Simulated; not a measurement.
# Charge state −1 of V_Ge in ThGeO4 (I4_1/amd), part 2 of 2

Wanted: the geometry of V_Ge at charge −1 in ThGeO4 (I4_1/amd), and the states that it brings. We take a cell of 48 host atoms with 1 Ge taken out.

Plane-wave PAW DFT, PBEsol; relaxation and single points of a defect supercell at fixed charge in a uniform background.

So far: Starting point; Relaxing the atoms, PBEsol.

**3. Single point on the relaxed structure**

Level of this step: plane-wave PAW DFT, PBEsol; single point of a charged defect supercell on the structure relaxed with PBEsol.

Defect states can disperse in a cell of this size, so the energy is taken again at a 2×2×2 shifted mesh, on the relaxed structure. This run also reports how far each state near the gap is spread, and the spin density at the nuclei.

The sampling is now a 2×2×2 shifted mesh.

Input file qm1_M3.point/input.yaml:

```yaml
crystal:
  checkpoint: "../qm1_M3.relax.run"
  host: checkpoint
total_charge: -1
basis:
  ecutwfc: 420
  xc_grid: 2
hamiltonian:
  xc: pbesol
kpoints:
  mp_grid: { grid: [2, 2, 2], shift: [0.5, 0.5, 0.5] }
magnetization:
  spin_polarized: true
  initial_magnetization: 3
  spin_locking: { lock_magnetization: hard }
scf:
  occupations: { method: fermi_dirac, width: 0.01 }
  max_iter: 60
output:
  forces: true
  eigenvalues: true
  charged_corrections:
    epsilon: [3.93, 3.93, 4.27]
    static_epsilon: [14.55, 14.55, 13.71]
    defect_position: [0.5, 0.5, 0.5]
  eigenstates: { localisation: true }
  populations: true
  efg: {}
checkpoint:
  read: "../qm1_M3.relax.run"
  write: "../qm1_M3.point.run"
  compress: false
  write_wavefunctions: false
  write_every: 100000
```

Run with:

```
> dft run input.yaml --threads 4 --pin off --max-ram 7536MiB --backend cpu --events-out ev --progress --plain --runs-dir out
```

Numbers of over 12 decimals in the logs are rounded to 6 here.

Log:

```text
[...]
crystal.checkpoint: the structure is that of <dir>, a `relax` run, at its step 7: its result, under pbesol at a charge of -1 e; 47 atoms read, 0 with a starting moment; crystal.structure_sha256 for this input is
Th: projections on atomic orbitals take those of the free atom [Xe 4f14 5d10] 5f0 6s2 6p6 6d2 7s2, of charge +0.00 (hamiltonian.pseudopotentials.projection_atoms); [...]
Th: output.efg is read without spin–orbit coupling, which moves field gradients at and beside such atoms by some per cent and up to a factor of two; PAW files take it under magnetization.noncollinear and magnetization.spin_orbit
[...]
Crystal: 47 atoms, lattice volume = 684.155 Å³
Basis set: ecut = 420 eV, 13357 PW (Γ), exchange–correlation on 144×144×144 points (8 copies of the dense FFT grid, shifted against one another)
Bands: 242, of which v1, the nominal top of the filled ones, is band 194 counted from 1 (193 counted from 0)
Symmetry: 1 space group operations
[...]
k-points: 4 of 8 (time reversal used)
[...]
Stability of the state it starts from, as read at its close in the collinear treatment: not read negative (Ritz values of 1 − χ₀K, real part plus size of imaginary part, from 1.1 to 1.3, by its mixing steps under no symmetry); [...]
Starting moments: Σ|m| = 3 μB on 47 of 47 sites; this step starts from the density that it was given
[...]
iter 1 solved again at ethr=9.42e-6 eV; its pass at ethr=3.10e-3 eV (dr2=3.65e-2 eV) is discarded
[...]
SCF iter  13: F=-152205.180140 eV  HF=-152205.180140 eV  |F-HF|=3.52e-9  |Δ(HF+E_count)|=   9.60e-9  Δρ=8.01e-7 (↑3.72e-7 ↓8.01e-7)  dr2=7.39e-9  dr2_m=9.11e-10  M=3.000 μB ∫|m|=3.201 μB  ethr=1.38e-11  ⟨swp⟩=3.0  Hψ=4059  notcnv=0
SCF 1 converged in 13 iterations: F = -152205.180140 eV  dr2 = 7.39e-9
[...]
SCF converged after 13 iterations
[...]
Magnetization: 3.0000 μB (195.0000 up, 192.0000 down)
Absolute magnetization: 3.2070 μB (∫|ρ↑−ρ↓|, with the PAW one-centre terms)
[...]
Per-site moments (μB) at R_I (Å): [(4.297935595176994e-5, 0.962797), (0.00646875, 0.954143), (4.616198194598242e-5, 0.962758), [... 44 left out ...]
Free energy (F): -152205.180140 eV
[...]
Internal energy: -152205.178955 eV  (E = F + TS)
E sigma→0 (E₀):  -152205.179547 eV
Entropy (-TS):   -0.001185 eV (-0.025 meV/atom)
Fermi energy:    7.408245 (↑ 9.357406, ↓ 7.408245) eV
[...]
--- Forces (eV/Å), atoms counted from 1 ---
  atom   1  Th    -0.00371902     0.00265928    -0.00234214
  atom   2  Th    -0.00527080     0.00894003    -0.00863401
  [... 1 atom left out ...]
  atom   4  Th    -0.00689880     0.00139713     0.00362442
  [... 13 atoms left out ...]
  atom  18  O     -0.00099282    -0.15200005    -0.10688605
  [... 1 atom left out ...]
  atom  20  O     -0.00635910     0.00128056    -0.01866791
  [... 4 atoms left out ...]
  atom  25  O      0.01325257     0.00015491    -0.01868861
  [... 3 atoms left out ...]
  atom  29  O     -0.00183365     0.15299601    -0.10590433
  [... 3 atoms left out ...]
  atom  33  O     -0.14531124     0.00247233     0.10374342
  [... 5 atoms left out ...]
  atom  39  O      0.00027678    -0.00458334     0.01639322
  [... 2 atoms left out ...]
  atom  42  O     -0.00012814     0.00190551     0.01807656
  [... 3 atoms left out ...]
  atom  46  O      0.14192531     0.00138936     0.10578963
  [... 1 atom left out ...]
  max |Σ_I F_I| component: 7.73e-5 eV/Å
--- PAW observables at the nuclei: V_zz in 10²¹ V/m², potentials from the cell's mean, atoms counted from 1 ---
  [... 2 lines on atoms farther from the defect left out ...]
  atom   2  Th V_zz =    -6.347496   η = 0.3158   by run symmetry: allowed
            electrostatic potential = -20414.686543 V   contact ρ = 31035302.624203 e/Å³   contact ρ_s (e/Å³): all electrons +1.562750, valence +1.324599
  [... 2 lines on atoms farther from the defect left out ...]
  atom   4  Th V_zz =    -7.213270   η = 0.3628   by run symmetry: allowed
[...]
atom  18  O  V_zz =    +9.145796   η = 0.6269   by run symmetry: allowed
[...]
atom  20  O  V_zz =    +8.346291   η = 0.1976   by run symmetry: allowed
[...]
atom  25  O  V_zz =    +8.339012   η = 0.2047   by run symmetry: allowed
[...]
atom  29  O  V_zz =    +9.266279   η = 0.6127   by run symmetry: allowed
[...]
atom  33  O  V_zz =    +9.253579   η = 0.6707   by run symmetry: allowed
[...]
atom  39  O  V_zz =    +8.348244   η = 0.2090   by run symmetry: allowed
[...]
atom  42  O  V_zz =    +8.350927   η = 0.2027   by run symmetry: allowed
[...]
atom  46  O  V_zz =    +9.121820   η = 0.6934   by run symmetry: allowed
[...]
F Makov-Payne    = n/a  (the rows are of the electrons' constant alone; dft place-levels tells what screens the charge)
[...]
--- Band table (eV; the first three rows and the last of 8) ---
[...]
[... further k-points left out ...]
--- Löwdin populations: 47 sites ---
  site symbol       q [e]    m [muB]
     0     Th     10.8512    -0.0009
     1     Th     10.8976    -0.0244
  [... 1 atom left out ...]
     3     Th     10.8999    -0.0240
  [... 13 atoms left out ...]
    17      O      6.3503     0.5572
  [... 1 atom left out ...]
    19      O      6.6074     0.0309
  [... 4 atoms left out ...]
    24      O      6.6069     0.0325
  [... 3 atoms left out ...]
    28      O      6.3498     0.5591
  [... 3 atoms left out ...]
    32      O      6.3468     0.5735
  [... 5 atoms left out ...]
    38      O      6.6072     0.0334
  [... 2 atoms left out ...]
    41      O      6.6078     0.0319
  [... 3 atoms left out ...]
    45      O      6.3472     0.5730
  [... 1 atom left out ...]
  spilling = 0.003931 (of n_electrons = 387.000000)
```

Wall time 2.4 min (4 threads of Arm Neoverse V1, shared host); peak memory 3.6 GiB; 9.3 min of CPU time.

Under PBEsol at a 2×2×2 shifted mesh the largest force component on this structure is 0.15 eV/Å, so it isn't at rest in these settings.

States next to the filling edge at the first k-point, on the run's own zero (eigenstates.tsv). The participation number counts the atoms that a state is spread over, of 47; bands count from 0.

| spin | band | energy (eV) | occupation | participation | largest share on | share |
| --- | --- | --- | --- | --- | --- | --- |
| down | 186 | 7.056 | 1.00 | 19.6 | O18 | 0.11 |
| down | 187 | 7.139 | 1.00 | 13.2 | O33 | 0.14 |
| down | 188 | 7.170 | 1.00 | 12.3 | O18 | 0.17 |
| down | 189 | 7.192 | 1.00 | 15.4 | O33 | 0.12 |
| down | 190 | 7.248 | 1.00 | 9.7 | O29 | 0.16 |
| down | 191 | 7.380 | 0.94 | 12.2 | O29 | 0.18 |
| down | 192 | 7.483 | 0.00 | 8.5 | O33 | 0.18 |
| down | 193 | 7.759 | 0.00 | 8.0 | O46 | 0.21 |
| down | 194 | 7.789 | 0.00 | 8.2 | O18 | 0.21 |
| down | 195 | 11.541 | 0.00 | 42.2 | Ge14 | 0.04 |
| down | 196 | 12.195 | 0.00 | 24.5 | Th1 | 0.10 |
| up | 189 | 6.934 | 1.00 | 28.3 | O29 | 0.07 |
| up | 190 | 6.964 | 1.00 | 27.3 | O33 | 0.07 |
| up | 191 | 7.005 | 1.00 | 23.7 | O18 | 0.10 |
| up | 192 | 7.020 | 1.00 | 23.1 | O29 | 0.09 |
| up | 193 | 7.153 | 1.00 | 17.2 | O33 | 0.11 |
| up | 194 | 7.164 | 1.00 | 16.9 | O29 | 0.10 |
| up | 195 | 11.523 | 0.00 | 42.4 | Ge14 | 0.04 |
| up | 196 | 12.178 | 0.00 | 25.4 | Th1 | 0.09 |
| up | 197 | 12.241 | 0.00 | 16.6 | Th3 | 0.16 |
| up | 198 | 12.374 | 0.00 | 18.7 | Th3 | 0.12 |
| up | 199 | 12.454 | 0.00 | 15.7 | Th1 | 0.18 |

Under PBEsol at the first k-point of a 2×2×2 shifted mesh, the highest filled state is spin down, spread over 12 of 47 atoms, and the lowest empty one, 0.10 eV above it, is spin down, spread over 9 of 47 atoms.

Valence electrons by atom (Löwdin), nearest atoms first, with the excess over far atoms of the same element, which can also hold differences between inequivalent host sites (the log counts sites from 0):

| atom | distance from the centre (Å) | electrons | excess |
| --- | --- | --- | --- |
| O46 | 1.89 | 6.347 | -0.275 |
| O18 | 1.89 | 6.350 | -0.272 |
| O29 | 1.90 | 6.350 | -0.272 |
| O33 | 1.90 | 6.347 | -0.275 |
| Th2 | 3.19 | 10.898 | 0.046 |
| Th4 | 3.20 | 10.900 | 0.049 |
| O25 | 3.65 | 6.607 | -0.015 |
| O39 | 3.65 | 6.607 | -0.015 |

The largest moments in the atoms' spheres: O33 0.53, O46 0.53, O29 0.52, O18 0.52, O31 0.06, O35 0.06 μB.

Contact couplings A = (2/3) μ0 ge μB gN μN ρs / (2S h), for each element's most abundant magnetic isotope:

| atom | isotope | distance from the centre (Å) | contact spin density (e/Å³) | A (MHz) |
| --- | --- | --- | --- | --- |
| Th7 | 229Th | 3.91 | 2.47 | 17.6 |
| Th5 | 229Th | 3.92 | 2.44 | 17.4 |
| Th8 | 229Th | 3.91 | 2.34 | 16.6 |
| Th6 | 229Th | 3.92 | 2.33 | 16.6 |
| Th4 | 229Th | 3.20 | 1.84 | 13.1 |
| Th2 | 229Th | 3.19 | 1.56 | 11.1 |
| O33 | 17O | 1.90 | 0.316 | -9.5 |
| O46 | 17O | 1.89 | 0.315 | -9.4 |
| O29 | 17O | 1.90 | 0.310 | -9.3 |
| O18 | 17O | 1.89 | 0.308 | -9.2 |

From the caveats of place-levels on the PBEsol run of this state at a 2×2×2 shifted mesh, each cut to its opening words:

- charge −1 (3 μB): it parts from the run at its places by a charge that spreads by about 2.5 Å along one vector (1.4 Å or more is wide), by its potential at epsilon [3.93, 3.93, [...]
- charge −1 (3 μB): its alignment with the host at atomic sites is doubtful: the cell is too small to show whether the defect's potential has decayed: take a larger one

**4. What came out**

```json
{"charge": "−1", "total moment": "3.00 μB, locked in the input", "energy gained in the first finished relaxation of this state as set up": "1.79 eV, from the randomly displaced start", "largest displacement from the ideal sites": "0.16 Å", "atoms nearest to the centre": "O 1.89, O 1.89, O 1.90, O 1.90, Th 3.19, Th 3.20 Å", "correction by place-levels, image charge and alignment (PBEsol)": "0.61 eV", "highest filled state at the first k-point": "spin down, spread over 12 of 47 atoms", "lowest empty state at the first k-point": "0.10 eV above it, spin down, spread over 9 of 47 atoms", "largest moment in an atom's sphere": "0.53 μB on O33; 3 others come within a tenth of that"}
```

What this shows: At charge −1 the cell relaxes by 1.79 eV from its start (a figure that depends in part on that start) in its first finished relaxation; after the last one (PBEsol) atoms stand up to 0.16 Å from the ideal sites; at the first k-point the highest filled state is spread over 12 of 47 atoms and the lowest empty one lies 0.10 eV above it. place-levels (PBEsol) holds charge −1 at 3 μB (lowest) and 1 μB (0.14 eV over the lowest), and puts (0/−1) at 0.07 eV and (−1/−2) at 0.48 eV above the valence top, with a gap of 3.90 eV. The energy fell by 1.793 eV from the randomly displaced start; against the sites as typed, O33 ends farthest off, by 0.16 Å, once the mean shift is taken out. Against a neutral run at the same places, place-levels reads the difference in charge as wide (2.48 Å where it is widest against the cell, wide from 1.40 Å); the carrier so read can be that of either run. What this leaves open: PBEsol makes the gap too small and tends to spread out bound carriers; spin–orbit coupling, which can matter with heavy atoms, is left out; force components of up to 0.15 eV/Å remain in a run at the final settings.

[Logs are printed without paths, hosts, clocks, repeated set-up lines and the standing remarks that a program may print on its own settings, such as how far it seeks lower states.]

[Hosts, paths, dates, database ids (printed as entryN), source tags and the programs' standing remarks are cut or masked in the printed files.]

[A defect's name tells the site on which it was built; relaxed atoms can leave that site.]

[For some hosts the program warned that the k-mesh of the response run may be too coarse for force constants and the static dielectric constant; such warnings are not shown here.]
